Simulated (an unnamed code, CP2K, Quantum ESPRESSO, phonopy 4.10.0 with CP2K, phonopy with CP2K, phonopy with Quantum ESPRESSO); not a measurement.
# AlP (P6_3mc): converging finite-displacement phonons, part 2 of 2

Which setting is enough for the force constants of AlP (P6_3mc)?

Quantum ESPRESSO 7.5; DFT LDA, plane waves, GBRV ultrasoft pseudopotentials (first level; the others are named where they enter).

So far, highest optical zone-centre mode (no LO-TO term) (cm⁻¹): step 5 (from forces to phonons, Quantum ESPRESSO LDA (own cell)) 440; step 10 (force constants by phonopy, shift 0.001 Å, LDA, phonopy 4.10.0 with CP2K) 500; step 13 (force constants by phonopy, shift 0.005 Å, LDA, phonopy 4.10.0 with CP2K) 500; step 16 (from forces to phonons, shift 0.05 Å, LDA, phonopy 4.10.0 with CP2K) 499; step 19 (force constants by phonopy, shift 0.1 Å, LDA, phonopy 4.10.0 with CP2K) 499.

### Step 21. Forces on displaced atoms, shift 0.2 Å

forces.py reads:

```python
import os
import numpy as np
from ase.io import read, write
from ase.units import Rydberg
from ase.calculators.cp2k import CP2K
from glob import glob

INP = '''&FORCE_EVAL
 &DFT
  &XC
   &XC_FUNCTIONAL PADE
   &END
  &END
  &MGRID
   REL_CUTOFF 60
  &END
  &QS
   EPS_DEFAULT 1E-12
  &END
  &KPOINTS
   SCHEME MONKHORST-PACK 9 9 4
   GAMMA_CENTERED T
  &END
  &SCF
   EPS_SCF 2E-8
   SCF_GUESS ATOMIC
   ADDED_MOS 8
   &DIAGONALIZATION
   &END
   &MIXING
    METHOD BROYDEN_MIXING
    ALPHA 0.2
    NBUFFER 10
   &END
   &SMEAR
    METHOD FERMI_DIRAC
    ELECTRONIC_TEMPERATURE 300
   &END
  &END
 &END
&END'''

def calculator(label):
    return CP2K(command='mpirun -n 2 cp2k.psmp -s', label=label, xc=None, basis_set='SZV-MOLOPT-SR-GTH', basis_set_file='BASIS_MOLOPT',
                potential_file='GTH_POTENTIALS', pseudo_potential='GTH-PADE', cutoff=800 * Rydberg, max_scf=200,
                stress_tensor=False, print_level='MEDIUM', inp=INP)

forces = []
for name in sorted(glob('POSCAR-*')):
    atoms = read(name, format='vasp')
    atoms.calc = calculator(name.replace('POSCAR', 'disp'))
    forces.append(atoms.get_forces())
    print(name, 'energy', round(atoms.get_potential_energy(), 6), 'eV  largest force', round(float(abs(forces[-1]).max()), 5), 'eV/A', flush=True)
    atoms.calc.close()
np.save('forces.npy', np.array(forces))
```

POSCAR reads:

```
Al P 
 1.0000000000000000
     3.8335427703848604    0.0000000000000000    0.0000000000000000
    -1.9167713851924302    3.3199454256474632    0.0000000000000000
     0.0000000000000000    0.0000000000000000    6.2976334999999990
 Al  P  
   2   2
Direct
  0.3333333333333333  0.6666666666666666  0.0001726000000000
  0.6666666666666666  0.3333333333333333  0.5001726000000000
  0.3333333333333333  0.6666666666666666  0.3748274000000000
  0.6666666666666666  0.3333333333333333  0.8748274000000000
```

displace.py reads:

```python
import phonopy
from phonopy.interface.calculator import read_crystal_structure, write_supercells_with_displacements

cell, info = read_crystal_structure('POSCAR', interface_mode='vasp')
ph = phonopy.Phonopy(cell, supercell_matrix=[1, 1, 1], primitive_matrix='P')
ph.generate_displacements(distance=0.2)
write_supercells_with_displacements('vasp', ph.supercell, ph.supercells_with_displacements)
ph.save('phonopy_disp.yaml')
print(len(ph.supercells_with_displacements), 'displaced supercells of', len(ph.supercell), 'atoms')
```

On the command line:

```console
python displace.py
python forces.py
```

The largest force components lie between 2.3 and 3.2 eV/Å.

### Step 22. From forces to phonons, shift 0.2 Å

phonons.py reads:

```python
import numpy as np
import phonopy

ph = phonopy.load('phonopy_disp.yaml', produce_fc=False, is_nac=False)
f = np.load('forces.npy')
ph.forces = f - f.mean(axis=1, keepdims=True)
ph.produce_force_constants()
ph.symmetrize_force_constants()
ph.run_qpoints([[0, 0, 0]])
print('THz', np.round(ph.qpoints.frequencies[0], 3))
ph.set_irreps([0, 0, 0], degeneracy_tolerance=0.05)
ph.show_irreps()
```

On the command line:

```console
python phonons.py
```

The highest optical mode goes from 440 cm⁻¹ in the first run to 499 cm⁻¹ in the same cell.

### Step 23. Side by side: Quantum ESPRESSO LDA GBRV ultrasoft 40 (own cell) and CP2K LDA SZV-MOLOPT-SR-GTH 800, shift 0.2 A

Worked out from the results:

| Quantity | Value |
| --- | --- |
| root-mean-square difference | 50.44 cm⁻¹ |
| largest difference | 60.85 cm⁻¹ |

Mode numbers are those of the first run; the acoustic modes at Γ are left out. Frequencies side by side, by row:

| q (reciprocal lattice) | mode | Quantum ESPRESSO LDA GBRV ultrasoft 40 (own cell) (cm⁻¹) | CP2K LDA SZV-MOLOPT-SR-GTH 800, shift 0.2 A (cm⁻¹) |
| --- | --- | --- | --- |
| 0 0 0 | 4 | 99.75 | 105.6 |
| 0 0 0 | 5 | 99.75 | 105.6 |
| 0 0 0 | 6 | 335.7 | 383 |
| 0 0 0 | 7 | 400.5 | 461.3 |
| 0 0 0 | 8 | 426.1 | 483.9 |
| 0 0 0 | 9 | 426.1 | 483.9 |
| 0 0 0 | 10 | 434.9 | 495.7 |
| 0 0 0 | 11 | 440.3 | 495.7 |
| 0 0 0 | 12 | 440.3 | 498.9 |

The largest difference on the solved modes is 60.9 cm⁻¹, 14 % of the first level's highest frequency, between 435 and 496 cm⁻¹ as paired by rank.

### Step 24. All levels side by side

Results are set side by side.

Optical modes at the zone centre, no LO-TO term. Levels:

```csv
level,volume (Å³/atom),highest (cm⁻¹),median (cm⁻¹),lowest optical (cm⁻¹),imaginary modes
Quantum ESPRESSO LDA GBRV ultrasoft 40 (own cell),20.04,440.3,426.1,99.8,0
"CP2K LDA SZV-MOLOPT-SR-GTH 800, shift 0.02 A",20.04,499.7,482.7,125.4,0
"CP2K LDA SZV-MOLOPT-SR-GTH 800, shift 0.001 A",20.04,499.7,482.7,125.5,0
"CP2K LDA SZV-MOLOPT-SR-GTH 800, shift 0.005 A",20.04,499.7,482.7,125.6,0
"CP2K LDA SZV-MOLOPT-SR-GTH 800, shift 0.05 A",20.04,499.5,482.7,124.4,0
"CP2K LDA SZV-MOLOPT-SR-GTH 800, shift 0.1 A",20.04,498.8,483,121,0
"CP2K LDA SZV-MOLOPT-SR-GTH 800, shift 0.2 A",20.04,498.9,483.9,105.6,0
```

The highest mode spans 440.3 to 499.7 cm⁻¹ over the rows.

### Step 25. Results

```yaml
space_group_after_relaxation: P6_3mc
highest_and_lowest_optical_mode_quantum_espresso_lda_gbrv_ultrasoft_40_own_cell: 440 and 100 cm⁻¹
highest_and_lowest_optical_mode_cp2k_lda_szv_molopt_sr_gth_800_shift_0p02_a: 500 and 125 cm⁻¹
highest_and_lowest_optical_mode_cp2k_lda_szv_molopt_sr_gth_800_shift_0p001_a: 500 and 126 cm⁻¹
highest_and_lowest_optical_mode_cp2k_lda_szv_molopt_sr_gth_800_shift_0p005_a: 500 and 126 cm⁻¹
highest_and_lowest_optical_mode_cp2k_lda_szv_molopt_sr_gth_800_shift_0p05_a: 500 and 124 cm⁻¹
highest_and_lowest_optical_mode_cp2k_lda_szv_molopt_sr_gth_800_shift_0p1_a: 499 and 121 cm⁻¹
highest_and_lowest_optical_mode_cp2k_lda_szv_molopt_sr_gth_800_shift_0p2_a: 499 and 106 cm⁻¹
highest_optical_zone_centre_mode_no_lo_to_term_first_level: 440.3 cm⁻¹
```

Beside shift 0.02 A, shift 0.001 A, shift 0.005 A and shift 0.05 A hold all modes within the tolerance of 4 cm⁻¹, while shift 0.2 A moves one by 19.8 cm⁻¹. Against the plane-wave reference shift 0.02 A misses by 12 % of its highest frequency (root mean square), an offset that the series doesn't resolve (program, basis, potentials). With Quantum ESPRESSO LDA the optical modes of AlP at the zone centre run from 100 to 440 cm⁻¹, so it is stable at Γ. Without the LO-TO term the highest polar mode is the transverse one. No row of the table has an imaginary mode at the zone centre; other wavevectors were not solved. All members share one cell. Only the limit of small shifts gives harmonic frequencies; anharmonic terms grow as the square of the shift, soonest in soft modes. Linewidths and thermal expansion are left out. The unnamed code's run uses PAW files made for PBE under another functional. The structure comes from a database and need not be the phase that is stable at ambient conditions.

[Host names and launcher messages were left out of these logs when they were recorded.]

[Logs are printed without paths, hosts, clocks, repeated set-up lines and the standing remarks that a program may print on its own settings, such as how far it seeks lower states.]

[Hosts, paths, dates, database ids (printed as entryN), source tags and the programs' standing remarks are cut or masked in the printed files.]
